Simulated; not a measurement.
# Elastic response of Na3P6N11 (P2_13) (80 atoms), part 2 of 4

Aim: relax Na3P6N11 (P2_13) (80 atoms), then change its volume and shape to read moduli from the stress.

Kohn-Sham DFT, PBE, PAW (set soft_2), plane waves.

The cell: 12 Na, 24 P and 44 N. Sampling is at Γ alone.

So far. Step 2 (Single point at the start): The r.m.s. force at the start is 2.1 eV/Å.

## 3. Cell and atoms relaxed

Cell and atoms are freed together, to release stress as well as forces.

File input.yaml:

```yaml
crystal:
  lattice:
    - [10.112, 0.0, 0.0]
    - [0.0, 10.112, 0.0]
    - [0.0, 0.0, 10.112]
  atoms:
    [... the 80 atom lines of step 2 ...]
kpoints:
  mp_grid: { grid: [1, 1, 1] }
hamiltonian:
  xc: pbe
scf:
  occupations: { method: gaussian, width: 0.025 }
output:
  forces: true
relax:
  f_tol: 0.05
  max_steps: 150
  cell: {}
```

Command:

```bash
$ dft run input.yaml --threads 4 --pin off --max-ram 8192MiB --backend cpu --events-out ev --progress --plain --runs-dir out
```

Numbers of over 12 decimals in the logs are rounded to 6 here.

What it wrote:

```text
[...]
Crystal: 80 atoms, lattice volume = 1033.978 Å³
Basis set: ecut = 420 eV, 20197 PW (Γ), exchange–correlation on 144×144×144 points (8 copies of the dense FFT grid, shifted against one another)
Bands: 304, of which v1, the nominal top of the filled ones, is band 224 counted from 1 (223 counted from 0)
Symmetry: 1 space group operations
[...]
k-points: 1
[...]
SCF iter   1: F=—  HF=-52903.118038 eV  |F-HF|=—  |Δ(HF+E_count)|=         —  Δρ=4.69e-3  dr2=4.91e-1  ethr=1.77e-3  ⟨swp⟩=8.0  Hψ=1525  notcnv=0  defer=62
[...]
SCF iter   9: F=—  HF=-52903.021739 eV  |F-HF|=—  |Δ(HF+E_count)|=   4.58e-7  Δρ=3.74e-6  dr2=1.62e-7  ethr=2.23e-11  ⟨swp⟩=6.0  Hψ=1053  notcnv=0
SCF iter  10: F=-52903.021739 eV  HF=-52903.021739 eV  |F-HF|=2.74e-9  |Δ(HF+E_count)|=   1.30e-8  Δρ=1.25e-6  dr2=1.87e-8  ethr=2.23e-11  ⟨swp⟩=5.0  Hψ=865  notcnv=0
SCF 1 converged in 10 iterations: F = -52903.021739 eV  dr2 = 1.87e-8
[...]
relax step   1: F+E_penalty+E_count = -52903.02173942 eV  Δ(F+E_penalty+E_count) = +0.000e0 eV  max|allowed force component| = 7.061e0 eV/Å  Δτ_max = 0.0000 Å  P = +6.370 GPa  Ω = 1033.978 Å³  (10 SCF iters, dr2 threshold 1.00e-7 eV, accepted)
[... from here on, the SCF cycles and remarks between the steps are left out ...]
relax step   2: F+E_penalty+E_count = -52908.59546728 eV  Δ(F+E_penalty+E_count) = -5.574e0 eV  max|allowed force component| = 3.979e0 eV/Å  Δτ_max = 0.1099 Å  P = +2.405 GPa  Ω = 1045.034 Å³  energy of the carried Pulay correction = -2.651e-2 eV  (7 SCF iters, dr2 threshold 8.00e-6 eV, accepted)
relax step   3: F+E_penalty+E_count = -52911.24512241 eV  Δ(F+E_penalty+E_count) = -2.650e0 eV  max|allowed force component| = 7.496e-1 eV/Å  Δτ_max = 0.1399 Å  P = +0.658 GPa  Ω = 1054.347 Å³  energy of the carried Pulay correction = -4.862e-2 eV  (8 SCF iters, dr2 threshold 8.00e-6 eV, accepted)
relax step   4: F+E_penalty+E_count = -52911.49591847 eV  Δ(F+E_penalty+E_count) = -2.508e-1 eV  max|allowed force component| = 2.679e-1 eV/Å  Δτ_max = 0.2000 Å  P = +0.293 GPa  Ω = 1055.313 Å³  energy of the carried Pulay correction = -5.090e-2 eV  (7 SCF iters, dr2 threshold 8.00e-6 eV, accepted)
relax step   5: F+E_penalty+E_count = -52911.61865471 eV  Δ(F+E_penalty+E_count) = -1.227e-1 eV  max|allowed force component| = 9.438e-2 eV/Å  Δτ_max = 0.1952 Å  P = -0.112 GPa  Ω = 1059.823 Å³  energy of the carried Pulay correction = -6.153e-2 eV  (7 SCF iters, dr2 threshold 4.49e-6 eV, accepted)
relax step   6: F+E_penalty+E_count = -52911.66767433 eV  Δ(F+E_penalty+E_count) = -4.902e-2 eV  max|allowed force component| = 2.200e-1 eV/Å  Δτ_max = 0.1984 Å  P = -0.015 GPa  Ω = 1060.698 Å³  energy of the carried Pulay correction = -6.359e-2 eV  (8 SCF iters, dr2 threshold 5.57e-7 eV, accepted)
relax step   7: F+E_penalty+E_count = -52911.65983983 eV  Δ(F+E_penalty+E_count) = +7.834e-3 eV  max|allowed force component| = 2.336e-1 eV/Å  Δτ_max = 0.1961 Å  P = -0.013 GPa  Ω = 1064.001 Å³  energy of the carried Pulay correction = -7.134e-2 eV  (7 SCF iters, dr2 threshold 3.03e-6 eV, rejected (line search))
relax step   8: F+E_penalty+E_count = -52911.69276304 eV  Δ(F+E_penalty+E_count) = -2.509e-2 eV  max|allowed force component| = 8.840e-2 eV/Å  Δτ_max = 0.0957 Å  P = -0.061 GPa  Ω = 1062.921 Å³  energy of the carried Pulay correction = -6.881e-2 eV  (11 SCF iters, accepted)
relax step   9: F+E_penalty+E_count = -52911.71087558 eV  Δ(F+E_penalty+E_count) = -1.811e-2 eV  max|allowed force component| = 8.877e-2 eV/Å  Δτ_max = 0.1000 Å  P = -0.046 GPa  Ω = 1063.619 Å³  energy of the carried Pulay correction = -7.044e-2 eV  (7 SCF iters, dr2 threshold 4.88e-7 eV, accepted)
relax step  10: F+E_penalty+E_count = -52911.72947739 eV  Δ(F+E_penalty+E_count) = -1.860e-2 eV  max|allowed force component| = 1.139e-1 eV/Å  Δτ_max = 0.1486 Å  P = +0.024 GPa  Ω = 1064.849 Å³  energy of the carried Pulay correction = -7.332e-2 eV  (8 SCF iters, dr2 threshold 4.92e-7 eV, accepted)
relax step  11: F+E_penalty+E_count = -52911.75272401 eV  Δ(F+E_penalty+E_count) = -2.325e-2 eV  max|allowed force component| = 7.493e-2 eV/Å  Δτ_max = 0.2000 Å  P = +0.034 GPa  Ω = 1065.787 Å³  energy of the carried Pulay correction = -7.552e-2 eV  (8 SCF iters, dr2 threshold 8.11e-7 eV, accepted)
relax step  12: F+E_penalty+E_count = -52911.76604385 eV  Δ(F+E_penalty+E_count) = -1.332e-2 eV  max|allowed force component| = 5.894e-2 eV/Å  Δτ_max = 0.1952 Å  P = +0.004 GPa  Ω = 1067.090 Å³  energy of the carried Pulay correction = -7.856e-2 eV  (8 SCF iters, dr2 threshold 3.51e-7 eV, accepted)
relax step  13: F+E_penalty+E_count = -52911.77286600 eV  Δ(F+E_penalty+E_count) = -6.822e-3 eV  max|allowed force component| = 4.461e-2 eV/Å  Δτ_max = 0.2000 Å  P = -0.006 GPa  Ω = 1068.673 Å³  energy of the carried Pulay correction = -8.225e-2 eV  (8 SCF iters, dr2 threshold 2.17e-7 eV, accepted)
relax step  14: F+E_penalty+E_count = -52911.77370185 eV  Δ(F+E_penalty+E_count) = -8.358e-4 eV  max|allowed force component| = 7.406e-2 eV/Å  Δτ_max = 0.1988 Å  P = +0.012 GPa  Ω = 1069.052 Å³  energy of the carried Pulay correction = -8.314e-2 eV  (11 SCF iters, accepted)
relax step  15: F+E_penalty+E_count = -52911.77775143 eV  Δ(F+E_penalty+E_count) = -4.050e-3 eV  max|allowed force component| = 6.394e-2 eV/Å  Δτ_max = 0.0436 Å  P = -0.008 GPa  Ω = 1068.831 Å³  energy of the carried Pulay correction = -8.262e-2 eV  (7 SCF iters, dr2 threshold 3.43e-7 eV, accepted)
relax step  16: F+E_penalty+E_count = -52911.78860653 eV  Δ(F+E_penalty+E_count) = -1.086e-2 eV  max|allowed force component| = 2.724e-2 eV/Å  Δτ_max = 0.1776 Å  P = -0.010 GPa  Ω = 1067.696 Å³  energy of the carried Pulay correction = -7.997e-2 eV  (8 SCF iters, dr2 threshold 2.55e-7 eV, accepted)
relax step  17: F+E_penalty+E_count = -52911.80107748 eV  Δ(F+E_penalty+E_count) = -1.247e-2 eV  max|allowed force component| = 5.530e-2 eV/Å  Δτ_max = 0.1918 Å  P = -0.006 GPa  Ω = 1066.818 Å³  energy of the carried Pulay correction = -7.793e-2 eV  (11 SCF iters, accepted)
relax step  18: F+E_penalty+E_count = -52911.81603651 eV  Δ(F+E_penalty+E_count) = -1.496e-2 eV  max|allowed force component| = 7.503e-2 eV/Å  Δτ_max = 0.1912 Å  P = -0.003 GPa  Ω = 1065.763 Å³  energy of the carried Pulay correction = -7.546e-2 eV  (8 SCF iters, dr2 threshold 1.91e-7 eV, accepted)
relax step  19: F+E_penalty+E_count = -52911.83069556 eV  Δ(F+E_penalty+E_count) = -1.466e-2 eV  max|allowed force component| = 7.304e-2 eV/Å  Δτ_max = 0.1940 Å  P = +0.010 GPa  Ω = 1064.369 Å³  energy of the carried Pulay correction = -7.220e-2 eV  (8 SCF iters, dr2 threshold 3.52e-7 eV, accepted)
relax step  20: F+E_penalty+E_count = -52911.84159876 eV  Δ(F+E_penalty+E_count) = -1.090e-2 eV  max|allowed force component| = 2.437e-2 eV/Å  Δτ_max = 0.1602 Å  P = +0.021 GPa  Ω = 1063.280 Å³  energy of the carried Pulay correction = -6.965e-2 eV  (8 SCF iters, dr2 threshold 3.33e-7 eV, accepted)
relax step  21: F+E_penalty+E_count = -52911.83573424 eV  Δ(F+E_penalty+E_count) = +5.865e-3 eV  max|allowed force component| = 1.704e-1 eV/Å  Δτ_max = 0.0876 Å  P = +0.003 GPa  Ω = 1062.217 Å³  energy of the carried Pulay correction = -6.715e-2 eV  (10 SCF iters, rejected (line search))
relax step  22: F+E_penalty+E_count = -52911.84036859 eV  Δ(F+E_penalty+E_count) = +1.230e-3 eV  max|allowed force component| = 6.078e-2 eV/Å  Δτ_max = 0.0422 Å  P = -0.017 GPa  Ω = 1063.567 Å³  energy of the carried Pulay correction = -7.032e-2 eV  (11 SCF iters, rejected (line search))
relax step  23: F+E_penalty+E_count = -52911.84072001 eV  Δ(F+E_penalty+E_count) = +8.787e-4 eV  max|allowed force component| = 3.063e-2 eV/Å  Δτ_max = 0.0170 Å  P = -0.016 GPa  Ω = 1063.661 Å³  energy of the carried Pulay correction = -7.054e-2 eV  (10 SCF iters, accepted)
relax step  24: F+E_penalty+E_count = -52911.91572946 eV  Δ(F+E_penalty+E_count) = -7.501e-2 eV  max|allowed force component| = 3.068e-2 eV/Å  Δτ_max = 0.0000 Å  P = +0.103 GPa  Ω = 1063.661 Å³  stress off target by 1.13e-1 GPa  SCF on the basis re-selected at this cell (its energy is not comparable with the rows above)  (7 SCF iters)
relax step  25: F+E_penalty+E_count = -52911.91207029 eV  Δ(F+E_penalty+E_count) = +3.659e-3 eV  max|allowed force component| = 5.047e-3 eV/Å  Δτ_max = 0.0142 Å  P = +0.004 GPa  Ω = 1065.717 Å³  energy of the carried Pulay correction = -4.885e-3 eV  (7 SCF iters, dr2 threshold 3.22e-8 eV, accepted)
relax step  26: F+E_penalty+E_count = -52911.91680686 eV  Δ(F+E_penalty+E_count) = -4.737e-3 eV  max|allowed force component| = 5.016e-3 eV/Å  Δτ_max = 0.0000 Å  P = +0.008 GPa  Ω = 1065.717 Å³  stress off target by 9.70e-3 GPa  SCF on the basis re-selected at this cell (its energy is not comparable with the rows above)  (5 SCF iters)
[...]
SCF converged after 5 iterations
Free energy (F): -52911.916807 eV
[...]
Internal energy: -52911.916807 eV  (E = F + TS)
E sigma→0 (E₀):  -52911.916807 eV
Fermi energy:    7.014456 eV
[...]
Σ components = -52911.916807   (vs F -52911.916807, Δ=0.00e0)
--- Forces (eV/Å), atoms counted from 1 ---
  atom   1  Na    -0.00123655     0.00090103    -0.00175678
  atom   2  Na     0.00089857     0.00235019     0.00000100
  atom   3  Na    -0.00023093     0.00022562     0.00346798
  atom   4  Na     0.00004567    -0.00059094     0.00080280
[...]
atom  80  N     -0.00312539     0.00107255    -0.00133778
  max |Σ_I F_I| component: 6.78e-6 eV/Å
--- Stress (GPa, compression-positive) ---
        0.009196      -0.000613       0.000790
       -0.000613       0.005583       0.001010
        0.000790       0.001010       0.008473
  P = ⅓ Tr σ = 0.0078 GPa (0.078 kbar)
--- Relaxed structure (24 steps of the walk, 21 accepted, 2 SCFs on fresh bases) ---
  F+E_penalty+E_count = -52911.91680686 eV   max|allowed force component| = 5.016e-3 eV/Å   (the final SCF, on the basis selected at the relaxed cell)
  cell:  # Å, volume = 1065.7166 Å³
    - [10.191723, -0.0079935, -0.011415]
    - [-0.0079935, 10.223412, 0.00380193]
    - [-0.011415, 0.00380193, 10.228199]
  atoms:
    - { symbol: Na, position: [0.542968, 0.540486, 0.540175] }
    - { symbol: Na, position: [0.964888, 0.463319, 0.035447] }
    - { symbol: Na, position: [0.464277, 1.030450, 0.963896] }
    - { symbol: Na, position: [0.028689, 0.974075, 0.471543] }
[...]
- { symbol: N, position: [0.465997, 0.385536, 0.705293] }
```

The job ended after 2.4 min (4 threads of AMD EPYC 9R14 (Zen 4), shared host; peak memory 1.4 GiB).

The relaxation converged after 24 steps, with a largest force component of 0.0050 eV/Å.

## 4. Single point at the relaxed geometry

One more single point at the end of the walk gives the fuller output and checks the residual forces.

File input.yaml:

```yaml
crystal:
  lattice:
    - [10.19172, -0.00799, -0.01142]
    - [-0.00799, 10.22341, 0.0038]
    - [-0.01142, 0.0038, 10.2282]
  atoms:
    - { symbol: Na, position: [0.54297, 0.54049, 0.54017] }
    - { symbol: Na, position: [0.96489, 0.46332, 0.03545] }
    - { symbol: Na, position: [0.46428, 0.03045, 0.9639] }
    - { symbol: Na, position: [0.02869, 0.97407, 0.47154] }
    - { symbol: Na, position: [0.20896, 0.21313, 0.21491] }
    - { symbol: Na, position: [0.28215, 0.78537, 0.7246] }
    [... 68 atom lines left out ...]
    - { symbol: "N", position: [0.8796, 0.79264, 0.5231] }
    - { symbol: "N", position: [0.38079, 0.71346, 0.47511] }
    - { symbol: "N", position: [0.02103, 0.62397, 0.21394] }
    - { symbol: "N", position: [0.97703, 0.12476, 0.29053] }
    - { symbol: "N", position: [0.5203, 0.88104, 0.78729] }
    - { symbol: "N", position: [0.466, 0.38554, 0.70529] }
kpoints:
  mp_grid: { grid: [1, 1, 1] }
hamiltonian:
  xc: pbe
scf:
  occupations: { method: gaussian, width: 0.025 }
output:
  forces: true
  stress: true
  populations: true
  dos:
    method: { smearing: { sigma: 0.1 } }
    de: 0.1
    projected: { site_lists: { "N": ["N"], Na: [Na], P: [P] } }
  eigenvalues: true
  write_density: true
  write_potential: true
  volumetric_format: npy
  elf: true
```

What it wrote:

```text
[...]
Crystal: 80 atoms, lattice volume = 1065.716 Å³
Basis set: ecut = 420 eV, 20777 PW (Γ), exchange–correlation on 144×144×144 points (8 copies of the dense FFT grid, shifted against one another)
Bands: 304, of which v1, the nominal top of the filled ones, is band 224 counted from 1 (223 counted from 0)
Symmetry: 1 space group operations
[...]
k-points: 1
[...]
SCF iter   1: F=—  HF=-52912.013952 eV  |F-HF|=—  |Δ(HF+E_count)|=         —  Δρ=4.41e-3  dr2=4.64e-1  ethr=1.77e-3  ⟨swp⟩=8.0  Hψ=1637  notcnv=0  defer=20
[...]
SCF iter  10: F=-52911.916805 eV  HF=-52911.916805 eV  |F-HF|=6.95e-9  |Δ(HF+E_count)|=   3.31e-8  Δρ=1.04e-6  dr2=1.47e-8  ethr=2.23e-11  ⟨swp⟩=11.0  Hψ=1866  notcnv=0
SCF 1 converged in 10 iterations: F = -52911.916805 eV  dr2 = 1.47e-8
[...]
SCF converged after 10 iterations
Free energy (F): -52911.916805 eV
[...]
Internal energy: -52911.916805 eV  (E = F + TS)
E sigma→0 (E₀):  -52911.916805 eV
Fermi energy:    7.014418 eV
[...]
--- Forces (eV/Å), atoms counted from 1 ---
  atom   1  Na    -0.00112467     0.00090402    -0.00168819
  atom   2  Na     0.00096000     0.00222496    -0.00007594
  atom   3  Na    -0.00038397     0.00001918     0.00317463
  atom   4  Na    -0.00005036    -0.00058033     0.00082566
  atom   5  Na     0.00027629     0.00042872     0.00035108
  atom   6  Na    -0.00139000     0.00058757    -0.00032028
  atom   7  Na     0.00031327     0.00121109     0.00027523
  atom   8  Na    -0.00065933     0.00119521     0.00042139
  atom   9  Na    -0.00003929    -0.00210265    -0.00024347
  atom  10  Na    -0.00008267    -0.00131576    -0.00118441
  atom  11  Na    -0.00069258    -0.00005025    -0.00015809
  atom  12  Na     0.00083472    -0.00130107    -0.00142009
  atom  13  P      0.00367727     0.00102653     0.00700087
  atom  14  P     -0.00254295     0.00352205    -0.00122593
[...]
atom  79  N     -0.00070789    -0.00196123    -0.00087903
  atom  80  N     -0.00321480     0.00004385    -0.00174683
  max |Σ_I F_I| component: 5.03e-5 eV/Å
--- Stress (GPa, compression-positive) ---
        0.009453      -0.000186       0.002003
       -0.000186       0.003818       0.001373
        0.002003       0.001373       0.009498
  P = ⅓ Tr σ = 0.0076 GPa (0.076 kbar)
--- Band table (eV) ---
[...]
--- Löwdin populations: 80 sites ---
  site symbol       q [e]
     0     Na      8.2289
     1     Na      8.2268
     2     Na      8.2236
[...]
79      N      6.0294
  spilling = 0.017183 (of n_electrons = 448.000000)
```

Wall time 9.9 s (4 threads); peak memory 1.4 GiB; 36 s of CPU time.

Numbers from this run:

```
free energy                                      : -52911.9168 eV
free energy per atom                             : -661.3990 eV/atom
SCF cycles                                       : 10
pressure                                         : 0.00759 GPa
r.m.s. force component                           : 0.00203 eV/Å
longest force                                    : 0.00797 eV/Å
Fermi energy                                     : 7.014 eV
gap (highest filled to lowest empty level) : 3.887 eV
spilling of the projection                       : 0.01718
```

## 5. Volume -3 %

The relaxed cell is scaled evenly and the atoms are relaxed again; the stress at the end gives one point of P(V).

input.yaml, the sections that differ from step 4:

```yaml
crystal:
  lattice:
    - [10.08877, -0.00791, -0.0113]
    - [-0.00791, 10.12014, 0.00376]
    - [-0.0113, 0.00376, 10.12488]
  atoms:
    [... the 80 atom lines of step 4 ...]
output:
  forces: true
  eigenvalues: true
  stress: true
relax:
  f_tol: 0.05
  max_steps: 70
# kpoints, hamiltonian, scf: as in step 4
```

What it wrote:

```text
Warning: output.stress: scf.convergence.dr2_threshold = 1e-7 eV (the SCF's general default) is looser than the 8e-9 eV advised for a printed stress (1e-10 eV for each atom of the cell: 80). What an SCF threshold leaves in a stress goes as its square root, and in the free energy as the threshold itself, and one threshold admits the most on a small cell: [...]
[...]
Crystal: 80 atoms, lattice volume = 1033.746 Å³
Basis set: ecut = 420 eV, 20181 PW (Γ), exchange–correlation on 144×144×144 points (8 copies of the dense FFT grid, shifted against one another)
Bands: 304, of which v1, the nominal top of the filled ones, is band 224 counted from 1 (223 counted from 0)
Symmetry: 1 space group operations
[...]
k-points: 1
[...]
SCF iter   1: F=—  HF=-52911.502630 eV  |F-HF|=—  |Δ(HF+E_count)|=         —  Δρ=4.50e-3  dr2=4.64e-1  ethr=1.77e-3  ⟨swp⟩=8.0  Hψ=1532  notcnv=0  defer=55
[...]
SCF iter   5: F=—  HF=-52911.406266 eV  |F-HF|=—  |Δ(HF+E_count)|=   6.35e-4  Δρ=1.20e-4  dr2=1.72e-4  ethr=4.18e-7  ⟨swp⟩=3.0  Hψ=430  notcnv=0  defer=76
SCF iter   6: F=-52911.406356 eV  HF=-52911.406353 eV  |F-HF|=2.93e-6  |Δ(HF+E_count)|=   8.65e-5  Δρ=5.36e-5  dr2=3.18e-5  ethr=1.40e-8  ⟨swp⟩=18.0  Hψ=2089  notcnv=0
SCF 1 converged in 6 iterations: F = -52911.406356 eV  dr2 = 3.18e-5
[...]
relax step   1: F+E_penalty+E_count = -52911.40635557 eV  Δ(F+E_penalty+E_count) = +0.000e0 eV  max|allowed force component| = 4.062e-1 eV/Å  Δτ_max = 0.0000 Å  (6 SCF iters, dr2 threshold 6.25e-5 eV, accepted)
[...]
relax step   2: F+E_penalty+E_count = -52911.63648823 eV  Δ(F+E_penalty+E_count) = -2.301e-1 eV  max|allowed force component| = 2.421e-1 eV/Å  Δτ_max = 0.0306 Å  (6 SCF iters, dr2 threshold 1.03e-5 eV, accepted)
[...]
relax step   3: F+E_penalty+E_count = -52911.74172045 eV  Δ(F+E_penalty+E_count) = -1.052e-1 eV  max|allowed force component| = 8.925e-2 eV/Å  Δτ_max = 0.0570 Å  (7 SCF iters, dr2 threshold 3.66e-6 eV, accepted)
relax step   4: F+E_penalty+E_count = -52911.72800900 eV  Δ(F+E_penalty+E_count) = +1.371e-2 eV  max|allowed force component| = 2.986e-1 eV/Å  Δτ_max = 0.2000 Å  (9 SCF iters, rejected (line search))
[...]
relax step   5: F+E_penalty+E_count = -52911.75281924 eV  Δ(F+E_penalty+E_count) = -1.110e-2 eV  max|allowed force component| = 1.327e-2 eV/Å  Δτ_max = 0.0660 Å  (8 SCF iters, accepted)
SCF converged after 8 iterations
Free energy (F): -52911.752819 eV
[...]
Internal energy: -52911.752819 eV  (E = F + TS)
E sigma→0 (E₀):  -52911.752819 eV
Fermi energy:    7.359294 eV
[...]
Σ components = -52911.752819   (vs F -52911.752819, Δ=0.00e0)
--- Forces (eV/Å), atoms counted from 1 ---
  atom   1  Na    -0.00291620    -0.00184008    -0.00096746
  atom   2  Na     0.00213798     0.00161946    -0.00186264
  atom   3  Na     0.00019876    -0.00137388     0.00212224
  atom   4  Na    -0.00341252     0.00385321     0.00541809
[...]
atom  80  N      0.00062416    -0.00708053     0.00023918
  max |Σ_I F_I| component: 1.29e-4 eV/Å
--- Stress (GPa, compression-positive) ---
        1.765297       0.007101       0.016851
        0.007101       1.732044      -0.003366
        0.016851      -0.003366       1.773168
  P = ⅓ Tr σ = 1.7568 GPa (17.568 kbar)
--- Band table (eV) ---
[...]
--- Relaxed structure (5 steps of the walk, 4 accepted, 0 SCFs on fresh bases) ---
  F+E_penalty+E_count = -52911.75281924 eV   max|allowed force component| = 1.327e-2 eV/Å
  atoms:
    - { symbol: Na, position: [0.542637, 0.540822, 0.539637] }
    - { symbol: Na, position: [0.964882, 0.463581, 0.036278] }
    - { symbol: Na, position: [0.465035, 0.028842, 0.965569] }
    - { symbol: Na, position: [0.029093, 0.974036, 0.471347] }
[...]
- { symbol: N, position: [0.464938, 0.391091, 0.704795] }
```

It took 31 s on 4 threads; peak memory 1.4 GiB.

The program notes that the SCF threshold is loose for the stress.

The relaxation converged after 5 steps, 0.346 eV below its start, with a largest force component of 0.013 eV/Å.

Volume -3 %: the energy stands 0.164 eV above that of the reference, at a pressure of 1.76 GPa.

## 6. Volume +3 %

The relaxed cell is scaled to another volume.

Input and log are left out; they have the form of those shown for this kind of step.

Wall time 40 s (4 threads of AMD EPYC 9R14 (Zen 4), shared host); peak memory 1.4 GiB.

The relaxation converged after 6 steps, 0.323 eV below its start, with a largest force component of 0.0093 eV/Å.

Volume +3 %: the energy stands 0.128 eV above that of the reference, at a pressure of -1.33 GPa.

## 7. Volume -6 %

The relaxed cell is scaled to another volume.

Input and log are left out; they have the form of those shown for this kind of step.

The job ended after 100 s (4 threads of AMD EPYC 9R14 (Zen 4), shared host; peak memory 1.4 GiB; 6 min of CPU time).

The relaxation converged after 17 steps, 1.61 eV below its start, with a largest force component of 0.033 eV/Å.

Volume -6 %: the energy stands 0.563 eV above that of the reference, at a pressure of 3.27 GPa.

(Continued in part 3 of 4.)

[Logs are printed without paths, hosts, clocks, repeated set-up lines and the standing remarks that a program may print on its own settings, such as how far it seeks lower states.]

[Hosts, paths, dates, database ids (printed as entryN), source tags and the programs' standing remarks are cut or masked in the printed files.]
